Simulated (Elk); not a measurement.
# TaN: what the settings do to the optical spectrum, part 2 of 2

How far do the settings move the optical read-outs of TaN?

Elk 11.2.3 (patched build); DFT, LDA, all-electron APW+lo, Dirac cores, scalar-relativistic bands, independent-particle optical response without local fields.

So far. Step 5 (Functional PBE): The Drude plasma energy along the first axis goes from 10.4 to 10.3 eV, at 1.4 times the base run's time with the bands' step included (this step alone took 2.8 s, against 2.6 s). Step 7 (Functional TB-mBJ): The Drude plasma energy along the first axis goes from 10.4 to 10.5 eV, at 5.2 times the base run's time with the bands' step included (this step alone took 3 s, against 2.6 s).

**8. Ground state with TB-mBJ and spin-orbit coupling**

This step: DFT, mBJ, all-electron APW+lo, Dirac cores, scalar-relativistic bands with second-variational spin-orbit coupling, ground state (Elk 11.2.3 (patched build)).

The input, elk.in:

```
tasks
  1
  120

xctype
  100 208 12

metagga
  .true.

nempty
  12

lorbcnd
  .true.

rgkmax
  7.0

spinorb
  .true.

cmagz
  .true.

swidth
  0.0018375

maxscl
  100

epsengy
  1e-05

sppath
  './'

avec
  0.000000000000 4.117713225560 4.117713225560
  4.117713225560 0.000000000000 4.117713225560
  4.117713225560 4.117713225560 0.000000000000

atoms
  2
  'Ta.in'
  1
  0.500000000000 0.500000000000 0.500000000000   0.000 0.000 0.000
  'N.in'
  1
  0.000000000000 0.000000000000 0.000000000000   0.000 0.000 0.000

ngridk
  12 12 12
```

On the command line:

```sh
$ OMP_NUM_THREADS=4 elk
```

Numbers of over 12 decimals in the logs are rounded to 6 here.

The log of the run:

```text
s : 2 (N)
   atom 1                    :  -0.3310604735E-24
 total in muffin-tins        :   0.5953516031E-23
 total moment                :   0.4164116966E-23

Tran-Blaha '09 constant c :    1.270209488

RMS change in Kohn-Sham potential (target) :   0.9808514510E-01 (   1000000.000    )
Absolute change in total energy (target)   :   0.1172232280E-02 (  0.1000000000E-04)

[... 30 loops left out ...]

┌──────────────────┐
│ Loop number : 33 │
└──────────────────┘

Energies :
 Fermi                       :     0.626517
[...]
total in muffin-tins        :    77.04747806
 total calculated charge     :    79.99932031
 total charge                :    80.00000000
 error                       :   0.6796922895E-03

Moments :
 interstitial                :   0.1991215803E-21
 muffin-tins
  species : 1 (Ta)
   atom 1                    :  -0.2134545194E-22
  species : 2 (N)
   atom 1                    :  -0.7234582706E-24
 total in muffin-tins        :  -0.2206891021E-22
 total moment                :   0.1770526701E-21

Tran-Blaha '09 constant c :    1.270500874

┌──────────────────────────────┐
│ Self-consistent loop stopped │
└──────────────────────────────┘

Wrote STATE.OUT
[key lines of the parts left out:]
total energy                :     -15356.028198642
```

Wall time 10 min (4 threads of Arm Neoverse V1, shared host); peak memory 0.59 GiB.

This step gave:

- Fermi energy: 17.05 eV
- DOS at the Fermi level: 0.9167 states/eV/cell
- total moment: 1.77e-22 μB

**9. Spin-orbit coupling, TB-mBJ**

Spin-orbit coupling splits p, d and f bands, most on heavy atoms, and doubles the states to solve for.

This step: DFT, mBJ, all-electron APW+lo, Dirac cores, scalar-relativistic bands with second-variational spin-orbit coupling, independent-particle optical response without local fields (Elk 11.2.3 (patched build)).

elk.in, as its differences from that of step 8:

```diff
@@ -1,4 +1,9 @@
 tasks
-  1
-  120
+  121
+
+optcomp
+  1 1
+
+intraband
+  .true.
 
@@ -26,9 +31,7 @@
 swidth
-  0.0018375
+  0.0055124
 
-maxscl
-  100
-
-epsengy
-  1e-05
+wplot
+  400 100 0
+  0.0 0.58799
```

On the command line:

```sh
$ OMP_NUM_THREADS=4 elk
```

The log of the run:

```text
┌─────────────────────────────────┐
│ Elk code version 11.2.3 started │
└─────────────────────────────────┘

Info(readinput): parameters set by metagga option
 lmaxi : 2
 gmaxvr :    16.00000000
 nrmtscf :    3.000000000
 msmgmt : 4
 epspot :    1000000.000
 epsengy :   0.1000000000E-05
 rminall :   0.1000000000E-04

┌────────────────────┐
│ Current task : 121 │
└────────────────────┘

Warning(chksvso): spin-orbit splittings by the second variation are low [figures from our tests cut]: local-orbitals by j (lorbdm 7 and 8, zora) mend levels alone
Info(checkmt): changed muffin-tin radius of species 1 (Ta) from   2.8000 to   2.4760
Info(checkmt): changed muffin-tin radius of species 2 (N) from   1.8000 to   1.5917

Info(findsymcrys): atomic basis shift (lattice) :
  0.5000000000      0.5000000000      0.5000000000
See GEOMETRY.OUT for new atomic positions

Info(dielectric):
 dielectric tensor written to EPSILON_ij.OUT
 optical conductivity written to SIGMA_ij.OUT
 plasma frequency written to PLASMA_ij.OUT
 for components
  i = 1, j = 1

┌──────────────────┐
│ Elk code stopped │
└──────────────────┘
```

Run time: 10 s. Hardware: 4 threads; peak memory 0.04 GiB.

Read-outs, printed or worked out from the files:

```
Drude plasma energy, first axis : 9.494 eV
```

TB-mBJ gaps from this build of Elk lie 0.1 to 0.25 eV off published all-electron values in test cases.

The runs together. The Im ε by photon energy; read off at these points:

| photon energy (eV) | functional TB-mBJ | spin-orbit coupling, TB-mBJ |
| --- | --- | --- |
| 0.5 | 278 | 357 |
| 1.0 | 35.6 | 41.5 |
| 1.5 | 14.2 | 17.2 |
| 2.0 | 7.96 | 9.31 |
| 2.5 | 5.47 | 6.03 |
| 3.0 | 3.34 | 3.45 |
| 3.5 | 2.20 | 2.39 |
| 4.0 | 2.93 | 2.93 |
| 4.5 | 2.66 | 2.93 |
| 5.0 | 3.86 | 3.39 |
| 5.5 | 3.47 | 3.51 |
| 6.0 | 4.44 | 4.82 |
| 6.5 | 6.05 | 5.87 |
| 7.0 | 4.80 | 5.22 |
| 7.5 | 6.61 | 6.65 |
| 8.0 | 6.04 | 5.77 |
| 8.5 | 7.31 | 7.30 |
| 9.0 | 7.25 | 6.88 |
| 9.5 | 6.79 | 6.83 |
| 10.0 | 7.83 | 7.90 |
| 10.5 | 7.05 | 6.70 |
| 11.0 | 5.48 | 5.84 |
| 11.5 | 6.30 | 6.02 |
| 12.0 | 5.84 | 5.90 |
| 12.5 | 4.32 | 4.36 |
| 13.0 | 4.20 | 4.18 |
| 13.5 | 2.84 | 2.80 |
| 14.0 | 2.16 | 2.20 |
| 14.5 | 1.82 | 1.67 |
| 15.0 | 1.85 | 1.99 |
| 15.5 | 1.42 | 1.42 |

Against “functional TB-mBJ”: The Drude plasma energy along the first axis goes from 10.5 to 9.49 eV, at 9.3 times that run's time with the bands' step included (this step alone took 10 s, against 3 s).

**10. Cost and result**

Times include the step that made the bands; memory is that of the last step alone.

Times are for 4 threads of Arm Neoverse V1, shared host. The series side by side:

| no. | run | Drude plasma energy, first axis (eV) | time | memory (GiB) |
| --- | --- | --- | --- | --- |
| 1 | independent particles | 10.42 | 13 s | 0.04 |
| 2 | functional PBE | 10.30 | 18 s | 0.04 |
| 3 | functional TB-mBJ | 10.53 | 68 s | 0.04 |
| 4 | spin-orbit coupling, TB-mBJ | 9.494 | 10 min | 0.04 |

**11. Outcome**

* Drude plasma energy, first axis: 10.4 eV

The Drude plasma energy along the first axis moves most in “spin-orbit coupling, TB-mBJ, against functional TB-mBJ” (-10 %), “functional PBE” (-1 %) and “functional TB-mBJ” (+1 %). Along x the bare Drude plasma energy is 10.4 eV; Re ε first rises through zero at 4.70 eV, far lower, because interband transitions screen the carriers. Im ε is 2.9 there, so the loss peak at that energy is weak. Across the runs of step 10 the Drude plasma energy, first axis runs from 9.49 eV (spin-orbit coupling, TB-mBJ) to 10.5 eV (functional TB-mBJ), while the wall time spans a factor of 49. The carriers' damping of 0.15 eV is typed, not computed; at 0.8 eV the carriers give 45 % of Im ε along the first axis; the rest comes from the sum over bands, which at low energy also holds close bands and the noise of the mesh. Spin-orbit coupling is left out of the base run although heavy atoms are present. In the base run the sum runs over mesh points 0.21 Å⁻¹ apart with no interpolation, so peaks are partly noise of the mesh, and the Drude plasma energy, a sum over the Fermi surface, isn't converged.

[Machine, clock and banner lines and Python warnings are left out of the logs.]

[Logs are printed without paths, hosts, clocks, repeated set-up lines and the standing remarks that a program may print on its own settings, such as how far it seeks lower states.]

[Hosts, paths, dates, database ids (printed as entryN), source tags and the programs' standing remarks are cut or masked in the printed files.]
